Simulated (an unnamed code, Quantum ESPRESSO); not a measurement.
## KBr (Pm-3m): Raman and infrared activity

Which lines does KBr (Pm-3m) show in Raman and infrared spectra?

Method: DFT LDA, scalar-relativistic, plane waves, PseudoDojo norm-conserving pseudopotentials, in Quantum ESPRESSO 8.0 development, patched.

### 1. Starting point

The structure is cubic, space group Pm-3m (No. 221). The conventional cell has a = 4.043 Å, b = 4.043 Å, c = 4.043 Å, α = 90.00°, β = 90.00°, γ = 90.00°. Nearest to K lie 8 Br at 3.50 Å. Nearest to Br lie 8 K at 3.50 Å. Farther neighbours and most contacts between anions are not listed.

### 2. A first look

Before anything dear is run, a loose run with smearing shows whether this is a metal and how far the cell is from rest.

The input, probe.in:

```
&CONTROL
  calculation = 'scf'
  prefix      = 'x'
  outdir      = './tmp'
  pseudo_dir  = './pseudo'
  tprnfor     = .true.
  tstress     = .true.
  verbosity   = 'high'
/
&SYSTEM
  ibrav       = 1
  celldm(1)   = 7.6411057
  nat         = 2
  ntyp        = 2
  ecutwfc     = 72.0
  occupations = 'smearing'
  smearing    = 'gaussian'
  degauss     = 0.01
/
&ELECTRONS
  conv_thr         = 1.0d-07
  mixing_beta      = 0.7
  electron_maxstep = 100
/
ATOMIC_SPECIES
 K      39.0983  K.upf
 Br     79.9040  Br.upf
ATOMIC_POSITIONS crystal
 K      0.000000000   0.000000000   0.000000000
 Br     0.500000000   0.500000000   0.500000000
K_POINTS automatic
 4 4 4 0 0 0
```

Command:

```
> OMP_NUM_THREADS=1 mpirun -n 2 pw.x -nk 2 -in probe.in > probe.out
```

The program printed:

```text
[banners, grids, parts of the stress and lines that vanish by symmetry left out]
Program PWSCF v.8.0dev
     bravais-lattice index     =            1
     lattice parameter (alat)  =       7.6411  a.u.
[...]
kinetic-energy cutoff     =      72.0000  Ry
     charge density cutoff     =     288.0000  Ry
     scf convergence threshold =      1.0E-07
[...]
Exchange-correlation= SLA-PW-NOGX-NOGC
                           (   1   4   0   0   0   0   0)
[...]
48 Sym. Ops., with inversion, found
[...]
(     0          1          0      )
                  (     0          0          1      )
[...]
(  0.0000000  1.0000000  0.0000000 )
                  (  0.0000000  0.0000000  1.0000000 )
[...]
(     0         -1          0      )
                  (     0          0          1      )
[...]
(     1          0          0      )
[...]
( -1.0000000  0.0000000  0.0000000 )
                  (  0.0000000  1.0000000  0.0000000 )
[...]
number of k points=    10  Gaussian smearing, width (Ry)=  0.0100
[...]
c_bands:  1 eigenvalues not converged
[...]
c_bands:  1 eigenvalues not converged
[...]
End of self-consistent calculation
[...]
the Fermi energy is     3.0843 ev
!    total energy              =     -91.65473732 Ry
[...]
convergence has been achieved in   6 iterations
[...]
atom    1 type  1   force =     0.00000000    0.00000000    0.00000000
     atom    2 type  2   force =     0.00000000    0.00000000    0.00000000
[...]
Total force =     0.000000     Total SCF correction =     0.000000
[...]
total   stress  (Ry/bohr**3)                   (kbar)     P=      -26.19
[...]
XML data file, charge density, pseudopotentials, collected wavefunctions

   JOB DONE.
```

The job ended after 4 s (2 MPI ranks of Intel Xeon Platinum 8488C (Sapphire Rapids), shared host).

This step gave:

```
volume per atom   : 33.06 Å³
pressure          : -2.619 GPa
gap on the k-mesh : 3.468 eV
```

A gap of 3.5 eV opens on this mesh, so the crystal is taken as an insulator; the start stands at -2.6 GPa.

### 3. Relaxing the cell and atoms

The relaxation runs at a cutoff a fifth above that of the response, since stress converges more slowly with the basis than frequencies do. Forces and stress are brought to rest with tight thresholds.

The input, relax.in:

```
&CONTROL
  calculation   = 'vc-relax'
  prefix        = 'x'
  outdir        = './tmp'
  pseudo_dir    = './pseudo'
  tprnfor       = .true.
  tstress       = .true.
  forc_conv_thr = 2.0d-05
  etot_conv_thr = 1.0d-07
  nstep         = 40
/
&SYSTEM
  ibrav       = 1
  celldm(1)   = 7.6411057
  nat         = 2
  ntyp        = 2
  ecutwfc     = 86
  occupations = 'fixed'
  nbnd        = 10
/
&ELECTRONS
  conv_thr         = 1.0d-11
  mixing_beta      = 0.7
  electron_maxstep = 100
/
&IONS
/
&CELL
  press_conv_thr = 0.2
/
ATOMIC_SPECIES
 K      39.0983  K.upf
 Br     79.9040  Br.upf
ATOMIC_POSITIONS crystal
 K      0.000000000   0.000000000   0.000000000
 Br     0.500000000   0.500000000   0.500000000
K_POINTS automatic
 6 6 6 0 0 0
```

Command:

```
> OMP_NUM_THREADS=1 mpirun -n 2 pw.x -nk 2 -in relax.in > relax.out
```

The program printed:

```text
[banners, grids, parts of the stress and lines that vanish by symmetry left out]
[banner, memory and clock lines left out]
Program PWSCF v.8.0dev

[...]
kinetic-energy cutoff     =      86.0000  Ry
     charge density cutoff     =     344.0000  Ry
     scf convergence threshold =      1.0E-11
[...]
energy convergence thresh.=      1.0E-07
     force convergence thresh. =      2.0E-05
     press convergence thresh. =      2.0E-01
     Exchange-correlation= SLA-PW-NOGX-NOGC
                           (   1   4   0   0   0   0   0)
[...]
48 Sym. Ops., with inversion, found
[...]
number of k points=    20
[...]
c_bands:  1 eigenvalues not converged
[...]
End of self-consistent calculation
[...]
highest occupied, lowest unoccupied level (ev):     2.0599    5.5333
!    total energy              =     -91.65510846 Ry
[...]
convergence has been achieved in   9 iterations
[...]
atom    1 type  1   force =     0.00000000    0.00000000    0.00000000
     atom    2 type  2   force =     0.00000000    0.00000000    0.00000000
     Total force =     0.000000     Total SCF correction =     0.000000
[...]
total   stress  (Ry/bohr**3)                   (kbar)     P=      -26.55
[...]
number of bfgs steps    =   0
[...]
CELL_PARAMETERS (alat=  7.64110570)
[...]
ATOMIC_POSITIONS (crystal)
K                0.0000000000        0.0000000000        0.0000000000
Br               0.5000000000        0.5000000000        0.5000000000
[...]
New effective cutoffs (rho, wfc):  345.93   86.77
[...]
c_bands: 1 eigenvalues not converged on the other pools
[...]
End of self-consistent calculation
[...]
highest occupied, lowest unoccupied level (ev):     2.1688    5.6817
!    total energy              =     -91.65616602 Ry
[...]
convergence has been achieved in   7 iterations
[...]
atom    1 type  1   force =     0.00000000    0.00000000    0.00000000
     atom    2 type  2   force =     0.00000000    0.00000000    0.00000000
     Total force =     0.000000     Total SCF correction =     0.000000
[...]
total   stress  (Ry/bohr**3)                   (kbar)     P=      -25.19
[...]
number of bfgs steps    =   1
[...]
WARNING: bfgs curvature condition failed, Theta= 0.851
[...]
CELL_PARAMETERS (alat=  7.64110570)
[...]
ATOMIC_POSITIONS (crystal)
K                0.0000000000        0.0000000000        0.0000000000
Br               0.5000000000        0.5000000000        0.5000000000
[...]
New effective cutoffs (rho, wfc):  350.68   87.96
[...]
End of self-consistent calculation
[...]
highest occupied, lowest unoccupied level (ev):     2.3368    5.9113
!    total energy              =     -91.65762568 Ry
[...]
convergence has been achieved in   9 iterations
[...]
atom    1 type  1   force =     0.00000000    0.00000000    0.00000000
     atom    2 type  2   force =     0.00000000    0.00000000    0.00000000
     Total force =     0.000000     Total SCF correction =     0.000000
[...]
total   stress  (Ry/bohr**3)                   (kbar)     P=      -22.92
[...]
number of bfgs steps    =   2
[...]
CELL_PARAMETERS (alat=  7.64110570)
[...]
ATOMIC_POSITIONS (crystal)
[...]
highest occupied, lowest unoccupied level (ev):     3.6405    7.7235
!    total energy              =     -91.66227046 Ry
[...]
convergence has been achieved in   7 iterations
[...]
atom    1 type  1   force =     0.00000000    0.00000000    0.00000000
     atom    2 type  2   force =     0.00000000    0.00000000    0.00000000
     Total force =     0.000000     Total SCF correction =     0.000000
[...]
total   stress  (Ry/bohr**3)                   (kbar)     P=        3.06
[...]
number of bfgs steps    =   5
[...]
New effective cutoffs (rho, wfc):  382.30   95.89
[...]
highest occupied, lowest unoccupied level (ev):     3.5065    7.5347
!    total energy              =     -91.66231734 Ry
[...]
convergence has been achieved in   8 iterations
[...]
atom    1 type  1   force =     0.00000000    0.00000000    0.00000000
     atom    2 type  2   force =     0.00000000    0.00000000    0.00000000
     Total force =     0.000000     Total SCF correction =     0.000000
[...]
total   stress  (Ry/bohr**3)                   (kbar)     P=       -0.32
[...]
number of bfgs steps    =   6
[...]
New effective cutoffs (rho, wfc):  382.63   95.97
[...]
highest occupied, lowest unoccupied level (ev):     3.5192    7.5526
!    total energy              =     -91.66231789 Ry
[...]
convergence has been achieved in   5 iterations
[...]
atom    1 type  1   force =     0.00000000    0.00000000    0.00000000
     atom    2 type  2   force =     0.00000000    0.00000000    0.00000000
     Total force =     0.000000     Total SCF correction =     0.000000
[...]
total   stress  (Ry/bohr**3)                   (kbar)     P=       -0.01
[...]
number of bfgs steps    =   7
[...]
small trust_radius: resetting bfgs history
[...]
CELL_PARAMETERS (alat=  7.64110570)
[...]
ATOMIC_POSITIONS (crystal)
[...]
New effective cutoffs (rho, wfc):  382.63   95.97
[...]
End of self-consistent calculation
[...]
highest occupied, lowest unoccupied level (ev):     3.5192    7.5526
!    total energy              =     -91.66231789 Ry
[...]
convergence has been achieved in   2 iterations
[...]
atom    1 type  1   force =     0.00000000    0.00000000    0.00000000
     atom    2 type  2   force =     0.00000000    0.00000000    0.00000000
     Total force =     0.000000     Total SCF correction =     0.000000
[...]
total   stress  (Ry/bohr**3)                   (kbar)     P=       -0.01
[...]
bfgs converged in   9 scf cycles and   8 bfgs steps
[...]
End of BFGS Geometry Optimization
     Final enthalpy           =     -91.6623178877 Ry
     File ./tmp/x.bfgs deleted, as requested
[...]
CELL_PARAMETERS (alat=  7.64110570)
[...]
ATOMIC_POSITIONS (crystal)
K                0.0000000000        0.0000000000        0.0000000000
Br               0.5000000000        0.5000000000        0.5000000000
[...]
Final scf calculation at the relaxed structure.
[...]
kinetic-energy cutoff     =      86.0000  Ry
     charge density cutoff     =     344.0000  Ry
     scf convergence threshold =      1.0E-13
[...]
press convergence thresh. =      2.0E-01
     Exchange-correlation= SLA-PW-NOGX-NOGC
                           (   1   4   0   0   0   0   0)
[...]
48 Sym. Ops., with inversion, found
[...]
number of k points=    20
[...]
End of self-consistent calculation
[...]
highest occupied, lowest unoccupied level (ev):     3.5192    7.5526
!    total energy              =     -91.66231060 Ry
[...]
convergence has been achieved in  10 iterations
[...]
atom    1 type  1   force =     0.00000000    0.00000000    0.00000000
     atom    2 type  2   force =     0.00000000    0.00000000    0.00000000
     Total force =     0.000000     Total SCF correction =     0.000000
[...]
total   stress  (Ry/bohr**3)                   (kbar)     P=       -0.01
[...]
XML data file, charge density, pseudopotentials, collected wavefunctions
```

Wall time 53 s (2 MPI ranks).

The steps of the relaxation:

```csv
step,energy less that of the first step (eV),largest force (eV/Å),pressure (GPa),volume (Å³)
1,0.0000,0.0000,-2.66,66.11
2,-0.0144,0.0000,-2.52,65.22
3,-0.0342,0.0000,-2.29,63.90
4,-0.0598,0.0000,-1.89,61.95
5,-0.0869,0.0000,-1.12,59.10
6,-0.0974,0.0000,0.31,55.38
7,-0.0981,0.0000,-0.03,56.14
8,-0.0981,0.0000,0.00,56.07
9,-0.0981,0.0000,0.00,56.06
10,-0.0980,0.0000,0.00,56.06
```

```csv
"conventional cell, symmetrised",before,after,change
a (Å),4.043,3.827,-5.3 %
b (Å),4.043,3.827,-5.3 %
c (Å),4.043,3.827,-5.3 %
volume (Å³/atom),33.06,28.03,-15.2 %
```

Final coordinates:

```cif
data_structure
_symmetry_space_group_name_H-M 'P 1'
_symmetry_Int_Tables_number 1
_cell_length_a 3.8273
_cell_length_b 3.8273
_cell_length_c 3.8273
_cell_angle_alpha 90.000
_cell_angle_beta 90.000
_cell_angle_gamma 90.000
_cell_volume 56.06
loop_
_atom_site_label
_atom_site_type_symbol
_atom_site_fract_x
_atom_site_fract_y
_atom_site_fract_z
_atom_site_occupancy
K1 K 0.00000 0.00000 0.00000 1
Br2 Br 0.50000 0.50000 0.50000 1
```

The last row of the table of steps is pw.x's closing run on a basis chosen anew for the final cell, so its energy can jump.

Numbers from this step:

| Property | Result |
| --- | --- |
| volume per atom | 28.03 Å³ |
| pressure | -0.001 GPa |
| gap on the k-mesh | 4.033 eV |

The volume changes by -15.2 % from the cell with which this run began.

### 4. Self-consistent run for the response

Perturbation theory inherits every error of the wavefunctions, so the threshold is set near the limit of the arithmetic. With a gap, occupations are fixed, which also allows the response to an electric field.

The input, scf.in:

```
&CONTROL
  calculation = 'scf'
  prefix      = 'x'
  outdir      = './tmp'
  pseudo_dir  = './pseudo'
  tprnfor     = .true.
  tstress     = .true.
/
&SYSTEM
  ibrav       = 1
  celldm(1)   = 7.23262398
  nat         = 2
  ntyp        = 2
  ecutwfc     = 72.0
  occupations = 'fixed'
  nbnd        = 10
/
&ELECTRONS
  conv_thr         = 1.0d-12
  mixing_beta      = 0.7
  electron_maxstep = 100
/
ATOMIC_SPECIES
 K      39.0983  K.upf
 Br     79.9040  Br.upf
ATOMIC_POSITIONS crystal
 K      0.000000000   0.000000000   0.000000000
 Br     0.500000000   0.500000000   0.500000000
K_POINTS automatic
 6 6 6 0 0 0
```

Command:

```
> OMP_NUM_THREADS=1 mpirun -n 2 pw.x -nk 2 -in scf.in > scf.out
```

The program printed:

```text
[banners, grids, parts of the stress and lines that vanish by symmetry left out]
[banner, memory and clock lines left out]
Program PWSCF v.8.0dev

[...]
kinetic-energy cutoff     =      72.0000  Ry
     charge density cutoff     =     288.0000  Ry
     scf convergence threshold =      1.0E-12
[...]
Exchange-correlation= SLA-PW-NOGX-NOGC
                           (   1   4   0   0   0   0   0)
[...]
48 Sym. Ops., with inversion, found
[...]
number of k points=    20
[...]
End of self-consistent calculation
[...]
highest occupied, lowest unoccupied level (ev):     3.5192    7.5526
!    total energy              =     -91.66229505 Ry
[...]
convergence has been achieved in  10 iterations
[...]
atom    1 type  1   force =     0.00000000    0.00000000    0.00000000
     atom    2 type  2   force =     0.00000000    0.00000000    0.00000000
     Total force =     0.000000     Total SCF correction =     0.000000
[...]
total   stress  (Ry/bohr**3)                   (kbar)     P=       -0.06
[...]
XML data file, charge density, pseudopotentials, collected wavefunctions
```

The job ended after 6.4 s (2 MPI ranks; 12 s of CPU time).

Numbers from this step:

```
pressure : -0.006000 GPa
```

The cell stands at -0.0060 GPa, close enough for phonons.

(Part 1 of 3 ends here.)

[Host names and launcher messages were left out of these logs when they were recorded.]

[Logs are printed without paths, hosts, clocks, repeated set-up lines and the standing remarks that a program may print on its own settings, such as how far it seeks lower states.]

[Hosts, paths, dates, database ids (printed as entryN), source tags and the programs' standing remarks are cut or masked in the printed files.]
